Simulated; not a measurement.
# Ru (P6_3/mmc, 2 atoms in the cell): stress along the axis against strain, fitted and tested on a withheld row

System: Ru (P6_3/mmc, 2 atoms in the cell), 2 Ru in the cell. From the study “Ru (P6_3/mmc, 2 atoms in the cell): modes against uniaxial strain along c”.

Method: DFT LDA, scalar-relativistic, plane waves, PAW; PAW set soft_1. Settings shared by all rows: cutoff 420 eV. The PAW files were made for PBE; the program adapts parts of them to the functional of the run, but their partial waves stay those of PBE, an approximation that was not tested in this session. Only the zone centre was solved, so an instability at another wavevector cannot show here.

Stress is positive in compression; energies are extrapolated to zero smearing, and E0 is that at rest; the edges not held and the atoms are relaxed in each cell; all runs use 18×18×12 k points and Methfessel-Paxton smearing of 0.2 eV.

Results; the value marked ? is withheld:

| strain (%) | stress along the axis (GPa) |
| --- | --- |
| -4 | 27.12 |
| -3 | 20.06 |
| -2 | 13.21 |
| -1 | 6.50 |
| 0 | 0.00 |
| 1 | -6.19 |
| 2 | -12.04 |
| 3 | -17.60 |
| 4 | ? |

Q: What stress along the axis should the row at strain = 4 % hold? Fit a suitable law to the other rows.

**Law.** Hooke's law makes the stress proportional to the strain at first, and higher-order elasticity bends the line, so a cubic is fitted; stress is positive in compression. In symbols, σ = c0 + c1 x + c2 x² + c3 x³, x in %, with stress along the axis in GPa.

**Fit.** Least squares on 8 rows gives c0 = 0.019351, c1 = -6.3413, c2 = 0.13605 and c3 = 0.0069697.

```csv
strain (%),computed,fit,computed − fit
-4,27.12,27.115,0.005
-3,20.06,20.080,-0.020
-2,13.21,13.190,0.020
-1,6.50,6.490,0.010
0,0.00,0.019,-0.019
1,-6.19,-6.179,-0.011
2,-12.04,-12.063,0.023
3,-17.60,-17.592,-0.008
```

The slope at zero strain gives a Young’s modulus of −100 c1 = 634 GPa along c.

**Prediction.** At strain = 4 % the law predicts -22.723 GPa. The computed value is -22.90 GPa, 0.177 below the prediction (0.8 % of it). The row lies beyond the fitted rows, so this is an extrapolation. The miss is 11 times the rms residual of the fit, 0.016.

Wall times in the study that this comes from, which may hold more runs than are used here (LDA, Ru, 2 atoms, cutoff 420 eV), all on 4 threads of Arm Neoverse V2, shared host:

| run | k-mesh | runs | wall time |
| --- | --- | --- | --- |
| cell relaxation | 9×9×6 | 1 | 1.7 s |
| cell relaxation | 18×18×10 | 1 | 5.2 s |
| cell relaxation | 18×18×12 | 9 | 5 to 21 s each |
| DFPT phonons | 18×18×12 | 9 | 20 s each |

[Logs are printed without paths, hosts, clocks, repeated set-up lines and the standing remarks that a program may print on its own settings, such as how far it seeks lower states.]

[Hosts, paths, dates, database ids (printed as entryN), source tags and the programs' standing remarks are cut or masked in the printed files.]
